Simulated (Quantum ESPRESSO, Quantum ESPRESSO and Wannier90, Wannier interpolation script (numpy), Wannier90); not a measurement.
# Pt: cost and accuracy of the Hall conductivities

Aim: repeat the whole chain for Pt with tighter settings, and see what each step buys.

Method: PBE, plane waves, spinors with spin–orbit coupling; Wannier interpolation, in Quantum ESPRESSO and Wannier90.

**1. Set-up**

Symmetry: Fm-3m, No. 225, cubic system. Conventional cell: a = 3.922 Å, b = 3.922 Å, c = 3.922 Å, α = 90.00°, β = 90.00°, γ = 90.00°. Pt has 12 Pt at 2.77 Å nearest.

Coordinates:

```cif
data_structure
_symmetry_space_group_name_H-M 'P 1'
_symmetry_Int_Tables_number 1
_cell_length_a 2.7731
_cell_length_b 2.7731
_cell_length_c 2.7731
_cell_angle_alpha 60.000
_cell_angle_beta 60.000
_cell_angle_gamma 60.000
_cell_volume 15.08
loop_
_atom_site_label
_atom_site_type_symbol
_atom_site_fract_x
_atom_site_fract_y
_atom_site_fract_z
_atom_site_occupancy
Pt1 Pt 0.00000 0.00000 0.00000 1
```

The cell is taken from the Crystallography Open Database. 

**2. The state with spin–orbit coupling, Quantum ESPRESSO**

Without spin–orbit coupling the spin Hall conductivity of a non-magnetic crystal vanishes, so the run uses two-component states. It also sets the energy scale for the windows of the Wannier step.

Input file scf.in:

```
&control
  calculation = 'scf', prefix = 'w', outdir = './tmp', pseudo_dir = './pseudo'
/
&system
  ibrav = 0, nat = 1, ntyp = 1
  ecutwfc = 63
  occupations = 'smearing', smearing = 'fd', degauss = 0.003675
  nbnd = 29
  noncolin = .true., lspinorb = .true.
/
&electrons
  conv_thr = 1e-09, mixing_beta = 0.4, mixing_mode = 'plain', electron_maxstep = 100
/
CELL_PARAMETERS angstrom
 0.00000000 1.96090000 1.96090000
 1.96090000 0.00000000 1.96090000
 1.96090000 1.96090000 0.00000000
ATOMIC_SPECIES
 Pt 1.0 Pt.upf
ATOMIC_POSITIONS crystal
 Pt 0.00000000 0.00000000 0.00000000
K_POINTS automatic
 7 7 7 0 0 0
```

Command:

```bash
$ OMP_NUM_THREADS=1 mpirun -n 8 pw.x -nk 8 -in scf.in > scf.out
```

What it wrote:

```text
[excerpt: banner, timings and solver notes left out]
Program PWSCF v.7.5 starts
     bravais-lattice index     =            0
     lattice parameter (alat)  =       5.2405  a.u.
     unit-cell volume          =     101.7637 (a.u.)^3
     number of atoms/cell      =            1
     number of atomic types    =            1
     number of electrons       =        18.00
     number of Kohn-Sham states=           29
[...]
Called by electrons:
     Called by c_bands:
     Called by *egterg:
     Called by h_psi:
                                        0.00s GPU  (     103 calls)
     General routines
     Parallel routines
=------------------------------------------------------------------------------=
   JOB DONE.
=------------------------------------------------------------------------------=
=------------------------------------------------------------------------------=
   JOB DONE.
=------------------------------------------------------------------------------=
[key lines of the parts left out:]
!    total energy              =    -261.61986951 Ry
the Fermi energy is    23.7473 ev
convergence has been achieved in   8 iterations
```

It took 3.3 s on 8 MPI ranks of Arm Neoverse V2, shared host; 26 s of CPU time.

Numbers from this step:

* Fermi energy: 23.75 eV

The run, held to time reversal, converged; its Fermi energy lies at 23.75 eV on this program's zero.

**3. States on the Wannier mesh**

This interface needs every point of a uniform mesh, without symmetry, and many empty states for the outer window.

Input file nscf.in:

```
&control
  calculation = 'nscf', prefix = 'w', outdir = './tmp', pseudo_dir = './pseudo', verbosity = 'low'
/
&system
  ibrav = 0, nat = 1, ntyp = 1
  ecutwfc = 63
  occupations = 'smearing', smearing = 'fd', degauss = 0.003675
  nbnd = 46
  noncolin = .true., lspinorb = .true.
  nosym = .true., noinv = .true.
/
&electrons
  conv_thr = 1e-09, mixing_beta = 0.4, mixing_mode = 'plain', electron_maxstep = 100, diago_full_acc = .true.
/
CELL_PARAMETERS angstrom
 0.00000000 1.96090000 1.96090000
 1.96090000 0.00000000 1.96090000
 1.96090000 1.96090000 0.00000000
ATOMIC_SPECIES
 Pt 1.0 Pt.upf
ATOMIC_POSITIONS crystal
 Pt 0.00000000 0.00000000 0.00000000
K_POINTS crystal
125
 0.0000000000 0.0000000000 0.0000000000 0.00800000
 0.0000000000 0.0000000000 0.2000000000 0.00800000
 0.0000000000 0.0000000000 0.4000000000 0.00800000
 ... (the rest of the uniform mesh)
```

Command:

```bash
$ OMP_NUM_THREADS=1 mpirun -n 8 pw.x -nk 8 -in nscf.in > nscf.out
```

What it wrote:

```text
[excerpt: banner, timings and solver notes left out]
[banner, memory and clock lines left out]
     bravais-lattice index     =            0
     lattice parameter (alat)  =       5.2405  a.u.
     unit-cell volume          =     101.7637 (a.u.)^3
     number of atoms/cell      =            1
     number of atomic types    =            1
     number of electrons       =        18.00
     number of Kohn-Sham states=           46
     kinetic-energy cutoff     =      63.0000  Ry
     charge density cutoff     =     252.0000  Ry
[...]
Dense  grid:     6855 G-vectors     FFT dimensions: (  27,  27,  27)
     The potential is recalculated from file :
     ./tmp/w.save/charge-density
     Starting wfcs are   20 randomized atomic wfcs +   26 random wfcs
     Band Structure Calculation
     End of band structure calculation
     Number of k-points >= 100: set verbosity='high' to print the bands.
     the Fermi energy is    23.6332 ev
     (compare with:    23.7473 eV, computed in scf)
     XML data file, pseudopotentials, collected wavefunctions
                                        0.00s GPU  (     505 calls)
                                        0.00s GPU  (     505 calls)
```

Elapsed: 18 s, on 8 MPI ranks; 2.3 min of CPU time.

**4. Overlaps, projections and spin matrices**

Overlaps between neighbouring points give spreads and the position operator; the spin matrices serve the spin current.

Input file pw2wan.in:

```
&inputpp
  outdir = './tmp', prefix = 'w', seedname = 'w'
  write_mmn = .true., write_amn = .true., write_spn = .true., spn_formatted = .true.
/
```

Command:

```bash
$ OMP_NUM_THREADS=1 mpirun -n 8 pw2wannier90.x -in pw2wan.in > pw2wannier90.out
```

What it wrote:

```text
[excerpt: banner, timings and solver notes left out]
[banner, memory and clock lines left out]
     Reading nscf_save data
     ./tmp/w.save/
     IMPORTANT: XC functional enforced from input :
     Exchange-correlation= PBE
                           (   1   4   3   4   0   0   0)
     Any further DFT definition will be discarded
     Please, verify this is what you really want
     Reading collected, re-writing distributed wavefunctions
      Spin CASE ( non-collinear )
  Wannier mode is: standalone
  -----------------
  *** Reading nnkp
  -----------------
[...]
0.000000    0.000000    0.000000  1  1  1    1.000000
[... cut ...]
  *** Compute  A projections
  Number of local k points =      125
  AMN calculated
  ---------------
  *** Compute  M
  ---------------
  Number of local k points =      125
  MMN calculated
  ------------------
  *** Compute  Spin
  ------------------
  Number of local k points =      125
  SPIN calculated
  *** Orbital terms are not computed
  *** SHC terms are not computed
  ----------------
  *** Write bands
  ----------------
  *** Plot info is not printed
  *** Parity info is not printed
  ------------
  *** Stop pp
  ------------
     Internal routines:
     Internal routines:
```

Elapsed: 6.3 s, on 8 MPI ranks; 49 s of CPU time.

**5. Wannier90**

The subspace is chosen for smoothness across the zone with the frozen states kept; with no localisation steps the functions are the projections of the trial orbitals on that subspace.

Input file w.win:

```
num_wann = 18
num_bands = 38
exclude_bands = 1-8
dis_win_max = 64.79
dis_froz_max = 25.75
dis_num_iter = 100
dis_conv_tol = 1e-7
dis_mix_ratio = 0.8
num_iter = 0
conv_tol = 1e-6
conv_window = 4
num_print_cycles = 50
guiding_centres = true
spinors = true
spn_formatted = true
write_u_matrices = true
begin projections
f=0.000000,0.000000,0.000000:s;p;d
end projections
begin unit_cell_cart
ang
 0.00000000 1.96090000 1.96090000
 1.96090000 0.00000000 1.96090000
 1.96090000 1.96090000 0.00000000
end unit_cell_cart
begin atoms_frac
Pt 0.00000000 0.00000000 0.00000000
end atoms_frac
mp_grid = 5 5 5
begin kpoints
 0.0000000000 0.0000000000 0.0000000000
 0.0000000000 0.0000000000 0.2000000000
 0.0000000000 0.0000000000 0.4000000000
 ... (the rest of the uniform mesh)
end kpoints
```

Command:

```bash
$ OMP_NUM_THREADS=1 mpirun -n 8 wannier90.x w > wannier90.out
```

What it wrote:

```text
[excerpt: banners, tables of k-points and intermediate centres left out]
                                    SYSTEM
                                    ------
                              Lattice Vectors (Ang)
                    a_1     0.000000   1.960900   1.960900
                    a_2     1.960900   0.000000   1.960900
                    a_3     1.960900   1.960900   0.000000
                   Unit Cell Volume:      15.07983  (Ang^3)
                        Reciprocal-Space Vectors (Ang^-1)
                    b_1    -1.602118   1.602118   1.602118
[...]
 All done: wannier90 exiting
```

This step gave:

```
gauge-invariant spread : 13.73 Å²
diagonal spread        : 0.002131 Å²
off-diagonal spread    : 9.777 Å²
total spread           : 23.51 Å²
```

Interpolated by postw90 (geninterp) along a path through the zone, the model misses the run's bands near the Fermi energy by 32 meV r.m.s. (277 meV at most).

**6. Sums over the zone**

Now the model is summed over the zone. Several meshes show the convergence; the finer ones use the symmetry of the state to skip equivalent points.

A script takes Wannier90's subspace and gauge as they are, with no iterations of its own, and reads the exact spin matrices. Pairs of states closer than 0.02 eV are damped in the spin and orbital sums (the key broadening serves the optics alone). Meshes are rounded to multiples of the Wannier mesh, and the results are averaged over the point group, which imposes its zeros and equalities. The key l_leaves_out drops the listed p shells from the orbital operator. 

Input file berry.in:

```
seed = w
model = wannier90
reduce_mesh = true
fermi_energy = 23.74728
temperature = 300
threads = 8
electrons = 10
meshes = 45 45 45  90 90 90  140 140 140
outer_window = 13.18 64.79
frozen_window = 13.18 25.75
l_leaves_out = 2  # p shells of the metals
broadening = 0.1
```

Command:

```bash
$ python berry.py berry.in
```

What it wrote:

```text
Wannier interpolation of Berry-phase quantities

 bands 38, functions 18, k-points 125 (5 5 5), neighbours 8
 states in the outer window: 32 to 36; frozen: 10 to 12
 subspace: Omega_I = 13.7338 A^2 [...]; least singular value of the projections 1.26e-01; [...]; share on the trial orbitals 0.9940
 total spread 23.5125 A^2
   n      centre (A)                     spread (A^2)
   1    0.0000    0.0000    0.0000     1.7684
   2    0.0000    0.0000    0.0000     1.7684
   3    0.0000    0.0000    0.0000     1.9762
   4    0.0000    0.0000    0.0000     1.9762
   5    0.0000    0.0000    0.0000     1.9763
   6    0.0000    0.0000    0.0000     1.9763
[...]
sums are averaged over 96 operations of the point group (48 with time reversal)
 Fermi level of the model for 10 electrons at 300 K: 23.6933 eV (-54 meV from the typed one)
 model ready after 2 s

 anomalous Hall conductivity at the Fermi level (S/cm)
   mesh            T = 0: yz          zx          xy    |  T: yz          zx          xy       seconds   points summed
   45   45   45          0.0         0.0         0.0  |         0.0         0.0         0.0       6.3     91125
   90   90   90          0.0         0.0         0.0  |         0.0         0.0         0.0       1.8     24375
  140  140  140          0.0         0.0         0.0  |         0.0         0.0         0.0       5.3     78000
 mesh 45 45 45: spin Hall z:xy x:yz y:zx    2158.4    2158.4    2158.4; orbital    1540.3    1540.3    1540.3; Nernst   0.000   0.000   0.000
 mesh 90 90 90: spin Hall z:xy x:yz y:zx    2160.2    2160.2    2160.2; orbital    1542.1    1542.1    1542.1; Nernst   0.000   0.000   0.000
 mesh 140 140 140: spin Hall z:xy x:yz y:zx    2159.6    2159.6    2159.6; orbital    1541.9    1541.9    1541.9; Nernst   0.000   0.000   0.000
 largest part removed by the averaging on the shifted mesh 45 45 45 (noise of model and mesh): ahc 0, shc 2, ohc 2

 at the Fermi level, T = 300 K: states below 10.000, density of states 1.749 /eV a cell
[...]
plasma energies xx yy zz (eV):    7.770    7.770    7.770
[...]
spin Hall conductivity ((hbar/e) S/cm); rows current, columns field
   x         0.0        0.0        0.0
             0.0        0.0     2159.6
             0.0    -2159.6        0.0
   y         0.0        0.0    -2159.6
             0.0        0.0        0.0
          2159.6        0.0        0.0
   z         0.0     2159.6        0.0
         -2159.6        0.0        0.0
             0.0        0.0        0.0
 orbital (atom-centred) Hall conductivity ((hbar/e) S/cm); rows current, columns field
   x         0.0        0.0        0.0
             0.0        0.0     1541.9
             0.0    -1541.9        0.0
   y         0.0        0.0    -1541.9
             0.0        0.0        0.0
          1541.9        0.0        0.0
   z         0.0     1541.9        0.0
         -1541.9        0.0        0.0
             0.0        0.0        0.0
[...]
done after 15 s
```

Elapsed: 15 s, on 8 threads; peak memory 0.19 GiB; 1.9 min of CPU time.

Counting electrons on the dense mesh moves the Fermi energy by -54 meV from the typed one; the mesh and smearing of the self-consistent run and the miss of the model all enter. All sums of the script use the moved value.

The model follows the run's bands within 1.5 eV of the Fermi energy to 32 meV r.m.s. and 277 meV at worst, inside the 50 and 400 meV that were set as limits.

On the meshes from coarse to fine the spin Hall component z:xy at 300 K reads 2158, 2160 and 2160 (hbar/e) S/cm. The last step changes it by under 1 %, so at the Fermi energy the sum has settled for this model.

T = 300 K, mesh [140, 140, 140]. The spin Hall conductivity, z:xy = x:yz = y:zx by shift of the Fermi energy, zero at the neutral filling:

```tsv
shift of the Fermi energy (eV)	spin Hall conductivity, z:xy = x:yz = y:zx ((hbar/e) S/cm)
-1.50	-475
-1.40	-282
-1.35	-217
-1.25	-105
-1.20	-50.5
-1.10	62.8
-1.00	186
-0.95	252
-0.85	378
-0.75	492
-0.70	557
-0.60	699
-0.55	771
-0.45	922
-0.35	1115
-0.30	1248
-0.20	1590
-0.10	1934
-0.05	2069
0.00	2160
0.05	2194
0.10	2184
0.20	2095
0.30	1959
0.35	1880
0.45	1707
0.55	1533
0.60	1447
0.70	1284
0.75	1209
0.85	1049
0.95	920
1.00	869
1.10	788
1.20	724
1.25	696
1.35	644
1.40	621
1.50	578
```

**7. The state with spin–orbit coupling, Quantum ESPRESSO**

The chain is run anew with the cutoff, the self-consistent mesh, the Wannier mesh and the top of the frozen window raised together, so their effects aren't told apart.

Edit scf.in of step 2 so:

```diff
@@ -5,3 +5,3 @@
   ibrav = 0, nat = 1, ntyp = 1
-  ecutwfc = 63
+  ecutwfc = 71
   occupations = 'smearing', smearing = 'fd', degauss = 0.003675
@@ -22,2 +22,2 @@
 K_POINTS automatic
- 7 7 7 0 0 0
+ 9 9 9 0 0 0
```

Command:

```bash
$ OMP_NUM_THREADS=1 mpirun -n 8 pw.x -nk 8 -in scf.in > scf.out
```

What it wrote:

```text
[excerpt: banner, timings and solver notes left out]
[banner, memory and clock lines left out]
     bravais-lattice index     =            0
     lattice parameter (alat)  =       5.2405  a.u.
     unit-cell volume          =     101.7637 (a.u.)^3
     number of atoms/cell      =            1
     number of atomic types    =            1
     number of electrons       =        18.00
     number of Kohn-Sham states=           29
[...]
The total energy is F=E-TS. E is the sum of the following terms:
     one-electron contribution =     -51.50078590 Ry
     hartree contribution      =      38.03059620 Ry
     xc contribution           =     -47.71736317 Ry
     ewald contribution        =    -200.44119181 Ry
     convergence has been achieved in   8 iterations
     XML data file, charge density, pseudopotentials, collected wavefunctions
                                        0.00s GPU  (     176 calls)
                                        0.00s GPU  (     176 calls)
[key lines of the parts left out:]
!    total energy              =    -261.62955407 Ry
the Fermi energy is    23.6483 ev
```

Wall time 5.3 s (8 MPI ranks).

This step gave:

- Fermi energy: 23.65 eV

The run, held to time reversal, converged; its Fermi energy lies at 23.65 eV on this program's zero.

Against the run before, the free energy moves by -132 meV an atom.

**8. Wannier90**

Wannier90 is run for this member, with no localisation steps.

Edit w.win of step 5 so:

```diff
@@ -3,4 +3,4 @@
 exclude_bands = 1-8
-dis_win_max = 64.79
-dis_froz_max = 25.75
+dis_win_max = 64.78
+dis_froz_max = 26.65
 dis_num_iter = 100
@@ -28,7 +28,7 @@
 end atoms_frac
-mp_grid = 5 5 5
+mp_grid = 6 6 6
 begin kpoints
  0.0000000000 0.0000000000 0.0000000000
- 0.0000000000 0.0000000000 0.2000000000
- 0.0000000000 0.0000000000 0.4000000000
+ 0.0000000000 0.0000000000 0.1666666667
+ 0.0000000000 0.0000000000 0.3333333333
  ... (the rest of the uniform mesh)
```

Command:

```bash
$ OMP_NUM_THREADS=1 mpirun -n 8 wannier90.x w > wannier90.out
```

What it wrote:

```text
[excerpt: banners, tables of k-points and intermediate centres left out]
                                    SYSTEM
                                    ------
                              Lattice Vectors (Ang)
                    a_1     0.000000   1.960900   1.960900
                    a_2     1.960900   0.000000   1.960900
                    a_3     1.960900   1.960900   0.000000
                   Unit Cell Volume:      15.07983  (Ang^3)
                        Reciprocal-Space Vectors (Ang^-1)
                    b_1    -1.602118   1.602118   1.602118
[...]
 All done: wannier90 exiting
```

Read from the output:

```
gauge-invariant spread : 14.10 Å²
diagonal spread        : 0.001628 Å²
off-diagonal spread    : 10.16 Å²
total spread           : 24.26 Å²
```

Interpolated by postw90 (geninterp) along a path through the zone, the model misses the run's bands near the Fermi energy by 5.5 meV r.m.s. (24 meV at most).

(Part 1 of 2 ends here.)

[Logs and program files are shortened in this print: banners, set-up blocks, solver, clock and traceback lines can be left out without a mark of their own.]

[Logs are printed without paths, hosts, clocks, repeated set-up lines and the standing remarks that a program may print on its own settings, such as how far it seeks lower states.]

[Hosts, paths, dates, database ids (printed as entryN), source tags and the programs' standing remarks are cut or masked in the printed files.]

[Where a cell is said to come from a database of computed structures, the database is the Materials Project.]

[Lattice constants of own cells that a recipe calls measured were typed without a cited source.]
